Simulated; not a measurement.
## Band gap of WO3 (P4/nmm) from density functionals to GW

Aim: the gap of WO3 (P4/nmm) at several levels of theory on one structure, with the time that each takes.

Method: density functionals, hybrids and G0W0, plane waves, PAW.

The database entry behind the starting cell lists a temperature of 1200 K, so it need not match the best structure at ambient conditions.

## 1. Set-up

The structure is tetragonal, space group P4/nmm (No. 129). The conventional cell has a = 5.303 Å, b = 5.303 Å, c = 3.935 Å, α = 90.00°, β = 90.00°, γ = 90.00°. W has 6 O at 1.73 to 2.21 Å nearest. Nearest to O lie 2 W at 1.89 Å. Nearest to O lie 2 W at 1.73 to 2.21 Å. Farther neighbours and most contacts between anions are not listed.

The cell and positions come from the Crystallography Open Database and are kept as given unless a step says otherwise. Spin-orbit coupling is left out unless a step names it. The default PAW set here is soft_2. Its files were made with PBE.

## 2. LDA on the 4×4×6 mesh

Levels along a band path and on the mesh show where this functional puts the band edges.

This step: DFT, LDA, plane waves, PAW.

Input file input.yaml:

```yaml
crystal:
  lattice:
    - [5.3031, 0.0, 0.0]
    - [0.0, 5.3031, 0.0]
    - [0.0, 0.0, 3.9348]
  atoms:
    - { symbol: W, position: [0.5, 0.0, 0.9336] }
    - { symbol: W, position: [0.0, 0.5, 0.0664] }
    - { symbol: O, position: [0.25, 0.75, 0.0] }
    - { symbol: O, position: [0.75, 0.75, 0.0] }
    - { symbol: O, position: [0.75, 0.25, 0.0] }
    - { symbol: O, position: [0.25, 0.25, 0.0] }
    - { symbol: O, position: [0.5, 0.0, 0.494] }
    - { symbol: O, position: [0.0, 0.5, 0.506] }
kpoints:
  mp_grid: { grid: [4, 4, 6] }
  band_path:
    path:
      - [[0.0, 0.0, 0.0], [0.0, 0.5, 0.0], [0.5, 0.5, 0.0], [0.0, 0.0, 0.0], [0.0, 0.0, 0.5], [0.0, 0.5, 0.5], [0.5, 0.5, 0.5], [0.0, 0.0, 0.5]]
      - [[0.0, 0.5, 0.0], [0.0, 0.5, 0.5]]
      - [[0.5, 0.5, 0.0], [0.5, 0.5, 0.5]]
    npoints: 10
hamiltonian:
  xc: lda
scf:
  occupations: { method: fermi_dirac, width: 0.02 }
  n_extra_bands: 6
output:
  eigenvalues: true
  write_density: true
  write_potential: true
  elf: true
  volumetric_format: npy
```

Launch:

```bash
> dft run input.yaml --threads 3 --pin off --max-ram 64512MiB --backend cuda --events-out ev --progress --plain --runs-dir out --devices 1 --max-vram 24GiB  # rebuilt from the run's record
```

Numbers of over 12 decimals in the logs are rounded to 6 here.

Log:

```text
scf.n_extra_bands = 6 over 32 filled bands (N_el = 64.0): the run solves 38 bands
GPUs: using 1 of 1 available (devices: 1).
Engine: dft, x86_64-unknown-linux-gnu
Pseudopotentials: kind: paw
Pseudopotential: W, paw, valence charge 14, recommended cutoff 420 eV (normal), W.paw
Pseudopotential: O, paw, valence charge 6, recommended cutoff 420 eV (normal), O.paw
Functional definition: SPW92
  exchange = slater_x
  correlation = pw_c
device memory: the entry about to start is reckoned to put 1.6 GiB on a device that reports 62.5 GiB free (of which the cap on the GPU budget leaves the run 24.0 GiB)
GPU FFT provider: cuFFT
GPU libraries: cuBLAS 13.8.1, cuFFT 12.4.0, cuSOLVER 12.3.2
Crystal: 8 atoms, lattice volume = 110.658 Å³
Basis set: ecut = 420 eV, 2141 PW (Γ)
Bands: 38, of which v1, the nominal top of the filled ones, is band 32 counted from 1 (31 counted from 0)
Symmetry: 16 space group operations
Space group: P4/nmm (ITA 129), of the structure as read, at distance tolerance 4.8e-5 Å
k-points: 24 of 96
Non-local potential: W, projectors of the file, l = 0: 3, l = 1: 2, l = 2: 2, l = 3: 1
Non-local potential: O, projectors of the file, l = 0: 2, l = 1: 2, l = 2: 1
PAW form: soft (Blöchl's): semilocal exchange-correlation on the pseudo side does not see the compensation charge
PAW frozen core: W, regenerated for the run's functional, and the local potential with it (the file was generated under x = pbe(κ = 0.804, μ = 0.219515), c = pbe(β = 0.066725))
PAW frozen core: O, regenerated for the run's functional, and the local potential with it (the file was generated under x = pbe(κ = 0.804, μ = 0.219515), c = pbe(β = 0.066725))
PAW one-centre angular grid: W, 590 points (default); XC on 64 Gauss nodes
PAW one-centre angular grid: O, 110 points (default); XC on 64 Gauss nodes
Initial density: superposition of atomic densities (neutral atoms: chi_scale 0, normalization atom), corrected by the library's trained network
Initial wavefunctions: pseudopotential atomic-orbital guess
GPU buffer pool allocated for 34992 grid points (all kernels)
GPU transforms: local potential and band sums: pruned to the plane-wave sphere, on 36×36×27
Functional: x = slater, c = lda
SCF iter   1: F=—  HF=-23593.504415 eV  |F-HF|=—  |Δ(HF+E_count)|=         —  Δρ=1.92e-2  dr2=3.97e-1  ethr=1.77e-3  ⟨swp⟩=6.2  Hψ=3607  notcnv=0
preconditioner: auto → Resta (q_TF=auto, 2.490 Å⁻¹)  ε∞=6.4  [insulator: Δε(μ)=0.213 eV  Ē_g=10.496 eV  σ=0.020 eV  W_gap=0.99  n_scr=30 (ndim 8)  ℏωp=24.5 eV  f_vac=0.199  D(μ)=0.05/eV (n_scr^D=0)  ε∞_Penn≈6.4]
SCF iter   2: F=—  HF=-23593.427653 eV  |F-HF|=—  |Δ(HF+E_count)|=   7.68e-2  Δρ=6.98e-3  dr2=3.90e-2  ethr=6.21e-4  ⟨swp⟩=2.0  Hψ=1646  notcnv=0  defer=24
SCF iter   3: F=—  HF=-23593.419663 eV  |F-HF|=—  |Δ(HF+E_count)|=   7.99e-3  Δρ=2.29e-3  dr2=3.63e-3  ethr=6.10e-5  ⟨swp⟩=2.0  Hψ=1449  notcnv=0  defer=24
SCF iter   4: F=—  HF=-23593.418952 eV  |F-HF|=—  |Δ(HF+E_count)|=   7.11e-4  Δρ=1.02e-3  dr2=1.08e-3  ethr=5.67e-6  ⟨swp⟩=2.2  Hψ=1591  notcnv=0  defer=24
SCF iter   5: F=—  HF=-23593.418873 eV  |F-HF|=—  |Δ(HF+E_count)|=   7.90e-5  Δρ=2.25e-4  dr2=6.83e-5  ethr=1.69e-6  ⟨swp⟩=2.0  Hψ=1305  notcnv=0  defer=24
SCF iter   6: F=—  HF=-23593.418935 eV  |F-HF|=—  |Δ(HF+E_count)|=   6.23e-5  Δρ=7.69e-5  dr2=1.22e-5  ethr=1.07e-7  ⟨swp⟩=2.5  Hψ=1640  notcnv=0  defer=23
SCF iter   7: F=—  HF=-23593.418939 eV  |F-HF|=—  |Δ(HF+E_count)|=   3.92e-6  Δρ=3.02e-5  dr2=1.57e-6  ethr=1.90e-8  ⟨swp⟩=2.6  Hψ=1262  notcnv=0  defer=23
SCF iter   8: F=-23593.418941 eV  HF=-23593.418941 eV  |F-HF|=5.83e-8  |Δ(HF+E_count)|=   1.45e-6  Δρ=5.85e-6  dr2=3.98e-8  ethr=1.56e-10  ⟨swp⟩=6.4  Hψ=3105  notcnv=0
SCF 1 converged in 8 iterations: F = -23593.418941 eV  dr2 = 3.98e-8
[...]
device memory: the entry about to start is reckoned to put 4.3 GiB on a device that reports 62.5 GiB free (of which the cap on the GPU budget leaves the run 24.0 GiB)
NSCF: frozen V_eff on 93 k-points, pencils in batches of 32, up to order 168
SCF converged after 8 iterations
Free energy (F): -23593.418941 eV
Harris-Foulkes:  -23593.418941 eV  (|F-HF|=5.83e-8)
Internal energy: -23593.418941 eV  (E = F + TS)
E sigma→0 (E₀):  -23593.418941 eV
Entropy (-TS):   -0.000000 eV (-0.000 meV/atom)
Fermi energy:    6.089423 eV
--- Per-component energies (eV) ---
  E_band       = -721.020726
  E_kinetic    = 1935.367335
  E_local      = -5477.020879  (includes V_loc(G=0)·N_el)
  E_nonlocal   = 306.885933
  E_hartree    = 2009.561345
  E_xc         = -957.213071
  E_vxc        = -1026.768285  (∫ρ·V_xc dr)
  E_paw        = -17500.448367  (= ΣΔE_a)
  E_vpaw       = -478.622630  (= ΣTr[D̂ρ^β])
  E_aug_tail   = 0.015075  (compensation charges beyond the density's cutoff)
  E_ewald      = -3911.714148
  E_core_change = 1.147835  (= ΣΔE_core)
  E_smearing   = -0.000000  (= −TS)
  E_closure    = 0.000000  (closes the sum)
  Σ components = -23593.418941   (vs F -23593.418941, Δ=0.00e0)
--- Band table (eV; the first three rows and the last of 24) ---
  k-point 0: bands = [... 28 lower, 4.5824, 4.6656, 4.6656, 5.8220, 6.3465, 7.3678, 7.3678, 10.7608, ... 2 higher]
  k-point 1: bands = [... 28 lower, 4.5210, 4.6671, 4.6671, 5.8245, 6.3501, 8.0085, 8.0085, 10.9111, ... 2 higher]
  k-point 2: bands = [... 28 lower, 4.6551, 5.1634, 5.1634, 5.8276, 6.3567, 9.1538, 9.1538, 11.2313, ... 2 higher]
  k-point 23: bands = [... 28 lower, 3.9571, 3.9571, 5.4404, 5.4404, 9.7270, 9.7270, 9.8805, 9.8805, ... 2 higher]
```

Wall time 5.8 s (1 × NVIDIA H100 80GB HBM3 (shared by 3 runs) with 3 threads of AMD EPYC 7R13 (Zen 3), shared host); peak memory 1 GiB; 7.9 s of CPU time.

Numbers from this step:

```
filled bands         : 32
gap                  : 0.5169 eV
valence top at       : Z
conduction bottom at : Γ
least direct gap     : 0.5244 eV
```

Over mesh and path the gap is 0.517 eV, from k = (0.000, 0.000, 0.500) to k = Γ. The least direct gap found is 0.524 eV, at k = Γ.

## 3. LDA+SOC on the 4×4×6 mesh

This run has two-component orbitals with spin-orbit coupling.

This step: DFT, LDA with spin-orbit coupling, plane waves, PAW.

input.yaml, the sections that differ from step 2:

```yaml
kpoints:
  mp_grid: { grid: [4, 4, 6] }
  band_path:
    path:
      - [0.0, 0.0, 0.0]
      - [0.0, 0.5, 0.0]
      - [0.5, 0.5, 0.0]
      - [0.0, 0.0, 0.5]
      - [0.0, 0.5, 0.5]
      - [0.5, 0.5, 0.5]
    npoints: 1
scf:
  occupations: { method: fermi_dirac, width: 0.02 }
  n_extra_bands: 12
magnetization:
  noncollinear: true
  spin_orbit: true
# crystal, hamiltonian, output: as in step 2
```

Log:

```text
[...]
GPUs: using 1 of 1 available (devices: 1).
[...]
non-collinear run that drives no moment, with spin-orbit: no starting moment large enough to seed its density (crystal.atoms[].spin), no starting occupations that ask for one, no magnetisation constraint and no magnetic field, so the semilocal B_xc is pinned to zero
[...]
GPU FFT provider: cuFFT
GPU libraries: cuBLAS 13.8.1, cuFFT 12.4.0, cuSOLVER 12.3.2
Crystal: 8 atoms, lattice volume = 110.658 Å³
Basis set: ecut = 420 eV, 2141 PW (Γ)
Bands: 76, of which v1, the nominal top of the filled ones, is band 64 counted from 1 (63 counted from 0)
Symmetry: 16 space group operations + 16 with time reversal
[...]
k-points: 24 of 96
Projection manifold: j_resolved (fully-relativistic pseudo-atomic orbitals)
[...]
GPU buffer pool allocated for 34992 grid points (all kernels)
[...]
site 3: m = (+0.0000, +0.0000, +0.0000) μB, |m| = 0.0000 μB  (R = 0.78 Å)
  site 4: m = (+0.0000, +0.0000, +0.0000) μB, |m| = 0.0000 μB  (R = 0.78 Å)
  site 5: m = (+0.0000, +0.0000, +0.0000) μB, |m| = 0.0000 μB  (R = 0.78 Å)
  site 6: m = (+0.0000, +0.0000, +0.0000) μB, |m| = 0.0000 μB  (R = 0.71 Å)
  site 7: m = (+0.0000, +0.0000, +0.0000) μB, |m| = 0.0000 μB  (R = 0.71 Å)
Free energy (F): -23640.680346 eV
[...]
Internal energy: -23640.680346 eV  (E = F + TS)
E sigma→0 (E₀):  -23640.680346 eV
Entropy (-TS):   -0.000000 eV (-0.000 meV/atom)
Fermi energy:    6.073576 eV
[...]
--- Band table (eV; the first three rows and the last of 24) ---
  k-point 0: bands = [... 60 lower, 4.7108, 4.7108, 5.8195, 5.8195, 6.3023, 6.3023, 7.2047, 7.2047, ... 8 higher]
  k-point 1: bands = [... 60 lower, 4.7098, 4.7098, 5.8220, 5.8220, 6.3237, 6.3237, 7.8561, 7.8561, ... 8 higher]
  k-point 2: bands = [... 60 lower, 5.1748, 5.1748, 5.8251, 5.8251, 6.3415, 6.3415, 9.0046, 9.0046, ... 8 higher]
  k-point 23: bands = [... 60 lower, 5.4398, 5.4398, 5.4398, 5.4398, 9.6197, 9.6197, 9.6197, 9.6197, ... 8 higher]
[key lines of the parts left out:]
SCF converged after 10 iterations
Magnetization: |M| = 0.0000 μB,  M = (+0.0000, +0.0000, +0.0000) μB
```

Elapsed: 4.5 s, on 1 × NVIDIA H100 80GB HBM3 (shared by 3 runs) with 3 threads; peak memory 1.1 GiB; 7.6 s of CPU time.

Numbers from this step:

| Property | Result |
| --- | --- |
| gap | 0.4750 eV |
| valence top at | Z |
| conduction bottom at | Γ |
| least direct gap | 0.4828 eV |

Over mesh and listed points the gap is 0.475 eV, from k = (0.000, 0.000, 0.500) to k = Γ. The least direct gap found is 0.483 eV, at k = Γ. LDA+SOC against LDA: 0.475 − 0.517 = −0.042 eV, with the same mesh, set of files (read in its fully relativistic form for the spin-orbit run) and cutoff, and both edges at the same k points. The spin-orbit run sees mesh and listed points alone, so its gap is an upper bound: the coupling can move an edge off these points, and the change over the zone, its sign included where it is small, is not known.

## 4. HSE06 on the 4×4×4 mesh

HSE06 mixes in a quarter of exact exchange at short range.

This step: DFT, HSE06, plane waves, PAW.

Edit input.yaml of step 3 so:

```diff
@@ -15,3 +15,3 @@
 kpoints:
-  mp_grid: { grid: [4, 4, 6] }
+  mp_grid: { grid: [4, 4, 4] }
   band_path:
@@ -26,14 +26,7 @@
 hamiltonian:
-  xc: lda
+  xc: hse06
 scf:
-  occupations: { method: fermi_dirac, width: 0.02 }
-  n_extra_bands: 12
-magnetization:
-  noncollinear: true
-  spin_orbit: true
+  occupations: { method: fixed }
+  n_extra_bands: 6
 output:
   eigenvalues: true
-  write_density: true
-  write_potential: true
-  elf: true
-  volumetric_format: npy
```

Log:

```text
[...]
GPUs: using 1 of 1 available (devices: 1).
[...]
davidson cushion auto → on  (no smearing: the cushion is to keep the highest requested band from converging to the state above it; pin scf.eigensolver.cushion to override)
[...]
GPU FFT provider: cuFFT
GPU libraries: cuBLAS 13.8.1, cuFFT 12.4.0, cuSOLVER 12.3.2
Crystal: 8 atoms, lattice volume = 110.658 Å³
Basis set: ecut = 420 eV, 2141 PW (Γ)
[...]
Fermi energy:    5.151097 eV
[...]
--- Band table (eV; the first three rows and the last of 18) ---
  k-point 0: bands = [... 28 lower, 3.7971, 3.9482, 3.9482, 5.1437, 6.8996, 7.9728, 7.9728, 11.4603, ... 2 higher]
  k-point 1: bands = [... 28 lower, 3.9023, 4.0880, 4.0880, 5.1477, 6.9087, 9.2508, 9.2508, 11.9831, ... 2 higher]
  k-point 2: bands = [... 28 lower, 3.9322, 4.7444, 4.7444, 5.1511, 6.9169, 10.4538, 10.4538, 12.0945, ... 2 higher]
  k-point 17: bands = [... 28 lower, 3.1302, 3.1302, 4.7092, 4.7092, 10.4862, 10.4862, 10.6933, 10.6933, ... 2 higher]
[key lines of the parts left out:]
Free energy (F): -24176.465120 eV
```

Elapsed: 22 s, on 1 × NVIDIA H100 80GB HBM3 (shared by 3 runs) with 3 threads; peak memory 1.5 GiB.

Numbers from this step:

| Quantity | Value |
| --- | --- |
| gap | 1.749 eV |
| valence top at | Z |
| conduction bottom at | Γ |
| least direct gap | 1.756 eV |
| exact-exchange fraction | 0.25 |

Over mesh and listed points the gap is 1.749 eV, from k = (0.000, 0.000, 0.500) to k = Γ. The least direct gap found is 1.756 eV, at k = Γ. HSE06 against LDA: 1.749 − 0.517 = +1.232 eV. The runs also differ in mesh (4×4×6 and 4×4×4), so how much of this comes from the functional alone is not known.

## 5. PBE0 on the 4×4×4 mesh

PBE0 mixes in a quarter of exact exchange at all distances.

This step: DFT, PBE0, plane waves, PAW.

Edit input.yaml of step 4 so:

```diff
@@ -26,3 +26,3 @@
 hamiltonian:
-  xc: hse06
+  xc: pbe0
 scf:
```

Log:

```text
[...]
GPUs: using 1 of 1 available (devices: 1).
[...]
GPU FFT provider: cuFFT
GPU libraries: cuBLAS 13.8.1, cuFFT 12.4.0, cuSOLVER 12.3.2
Crystal: 8 atoms, lattice volume = 110.658 Å³
Basis set: ecut = 420 eV, 2141 PW (Γ)
Bands: 38, of which v1, the nominal top of the filled ones, is band 32 counted from 1 (31 counted from 0)
Symmetry: 16 space group operations
[...]
k-points: 18 of 64
[...]
Fermi energy:    4.757063 eV
[...]
--- Band table (eV; the first three rows and the last of 18) ---
  k-point 0: bands = [... 28 lower, 3.4240, 3.5826, 3.5826, 4.7506, 7.2343, 8.3264, 8.3264, 11.8288, ... 2 higher]
  k-point 1: bands = [... 28 lower, 3.5294, 3.7007, 3.7007, 4.7540, 7.2440, 9.6243, 9.6243, 12.3848, ... 2 higher]
  k-point 2: bands = [... 28 lower, 3.5657, 4.3524, 4.3524, 4.7571, 7.2527, 10.8428, 10.8428, 12.4680, ... 2 higher]
  k-point 17: bands = [... 28 lower, 2.7312, 2.7312, 4.3165, 4.3165, 10.8754, 10.8754, 11.0934, 11.0934, ... 2 higher]
[key lines of the parts left out:]
Free energy (F): -24172.032163 eV
```

Run time: 30 s. Hardware: 1 × NVIDIA H100 80GB HBM3 (shared by 3 runs) with 3 threads; peak memory 1.5 GiB.

This step gave:

* gap: 2.477 eV
* valence top at: Z
* conduction bottom at: Γ
* least direct gap: 2.484 eV
* exact-exchange fraction: 0.25

Over mesh and listed points the gap is 2.477 eV, from k = (0.000, 0.000, 0.500) to k = Γ. The least direct gap found is 2.484 eV, at k = Γ. PBE0 against HSE06: 2.477 − 1.749 = +0.728 eV, with the same mesh, files and cutoff, and both edges at the same k points.

## 6. G0W0@LDA, 4×4×4 mesh, 993 empty bands, screening to 250 eV

G0W0 replaces the xc potential by a self-energy built once from the orbitals of the start. Levels are corrected in the window of bands that the input names, at points of the mesh.

This step: G0W0 on LDA, plane waves, PAW.

Edit input.yaml of step 5 so:

```diff
@@ -16,17 +16,11 @@
   mp_grid: { grid: [4, 4, 4] }
-  band_path:
-    path:
-      - [0.0, 0.0, 0.0]
-      - [0.0, 0.5, 0.0]
-      - [0.5, 0.5, 0.0]
-      - [0.0, 0.0, 0.5]
-      - [0.0, 0.5, 0.5]
-      - [0.5, 0.5, 0.5]
-    npoints: 1
 hamiltonian:
-  xc: pbe0
+  xc: lda
 scf:
   occupations: { method: fixed }
-  n_extra_bands: 6
-output:
-  eigenvalues: true
+gw:
+  n_empty_bands: 993
+  ecut_chi: 250.0
+  qp_bands: [v2, c2]
+  qp_kpoints: band_edges
+  screening: { model: contour_deformation }
```

Log:

```text
GPUs: using 1 of 1 available (devices: 1).
[...]
GPU FFT provider: cuFFT
GPU libraries: cuBLAS 13.8.1, cuFFT 12.4.0, cuSOLVER 12.3.2
Crystal: 8 atoms, lattice volume = 110.658 Å³
Basis set: ecut = 420 eV, 2141 PW (Γ)
Bands: 40, of which v1, the nominal top of the filled ones, is band 32 counted from 1 (31 counted from 0)
Symmetry: 16 space group operations
[...]
k-points: 18 of 64
[...]
1    34      8.5945   -16.5338    -4.4483   -21.7934  0.7401     9.4250     9.4057  root
[...]
17    31      5.4428   -26.2231     4.2954   -21.4671  0.6945     4.9755     4.9822  root
    17    32      5.4428   -26.2231     4.2954   -21.4671  0.6945     4.9755     4.9822  root
    17    33      9.7279   -17.1731    -4.9329   -22.9577  0.7174    10.6068    10.5795  root
    17    34      9.7279   -17.1731    -4.9329   -22.9577  0.7174    10.6068    10.5795  root
[key lines of the parts left out:]
SCF converged after 8 iterations
Free energy (F): -23593.404395 eV
Fermi energy:    5.828319 eV
```

It took 86 s on 1 × NVIDIA H100 80GB HBM3 (shared by 3 runs) with 3 threads; peak memory 4.7 GiB; 2.8 min of CPU time.

Numbers from this step:

| Property | Result |
| --- | --- |
| bands summed | 1025 |
| RPA ε∞ on this mesh (eigenvalues) | 4.645, 9.225, 9.225 |
| plane waves in the screening matrix | 979 |
| G0W0 gap over the corrected points | 1.571 eV |
| k of the valence top | 0, 0, -0.5 |
| k of the conduction bottom | 0, 0, 0 |
| starting gap on the mesh | 0.5165 eV |
| Z at the valence top | 0.6902 |
| Z at the conduction bottom | 0.7713 |
| least direct G0W0 gap over the corrected points | 1.579 eV |

Over 11 of 18 irreducible mesh points the G0W0 gap is 1.571 eV, from k = (0.000, 0.000, -0.500) to k = Γ. The LDA gap of this run on the mesh is 0.516 eV. The two states that bound the G0W0 gap lie that far apart at the start, so the correction of the gap is 1.571 − 0.516 = +1.055 eV.

(Continued in part 2 of 2.)

[Paths, hosts, dates, memory and timing lines, banners, echoed tables and standing remarks are left out of the program output.]

[Logs are printed without paths, hosts, clocks, repeated set-up lines and the standing remarks that a program may print on its own settings, such as how far it seeks lower states.]

[Runs of the session that timed out or met a known fault of the program may be left out.]

[Cells called generated may have been cut or substituted from an entry of the Crystallography Open Database or the Materials Project.]

[Hosts, paths, dates, database ids (printed as entryN), source tags and the programs' standing remarks are cut or masked in the printed files.]

[Where an RPA ε∞ is given, it is that of the G0W0 mesh and is not shown converged in it. Names of k-points follow the symmetry that the program found, which can be lower than the space group named. Band edges on a path are those of the sampled points; other points can move an edge, and change direct to indirect where valleys lie close.]

[Hybrid gaps are those of their k-mesh and are not shown converged in it.]
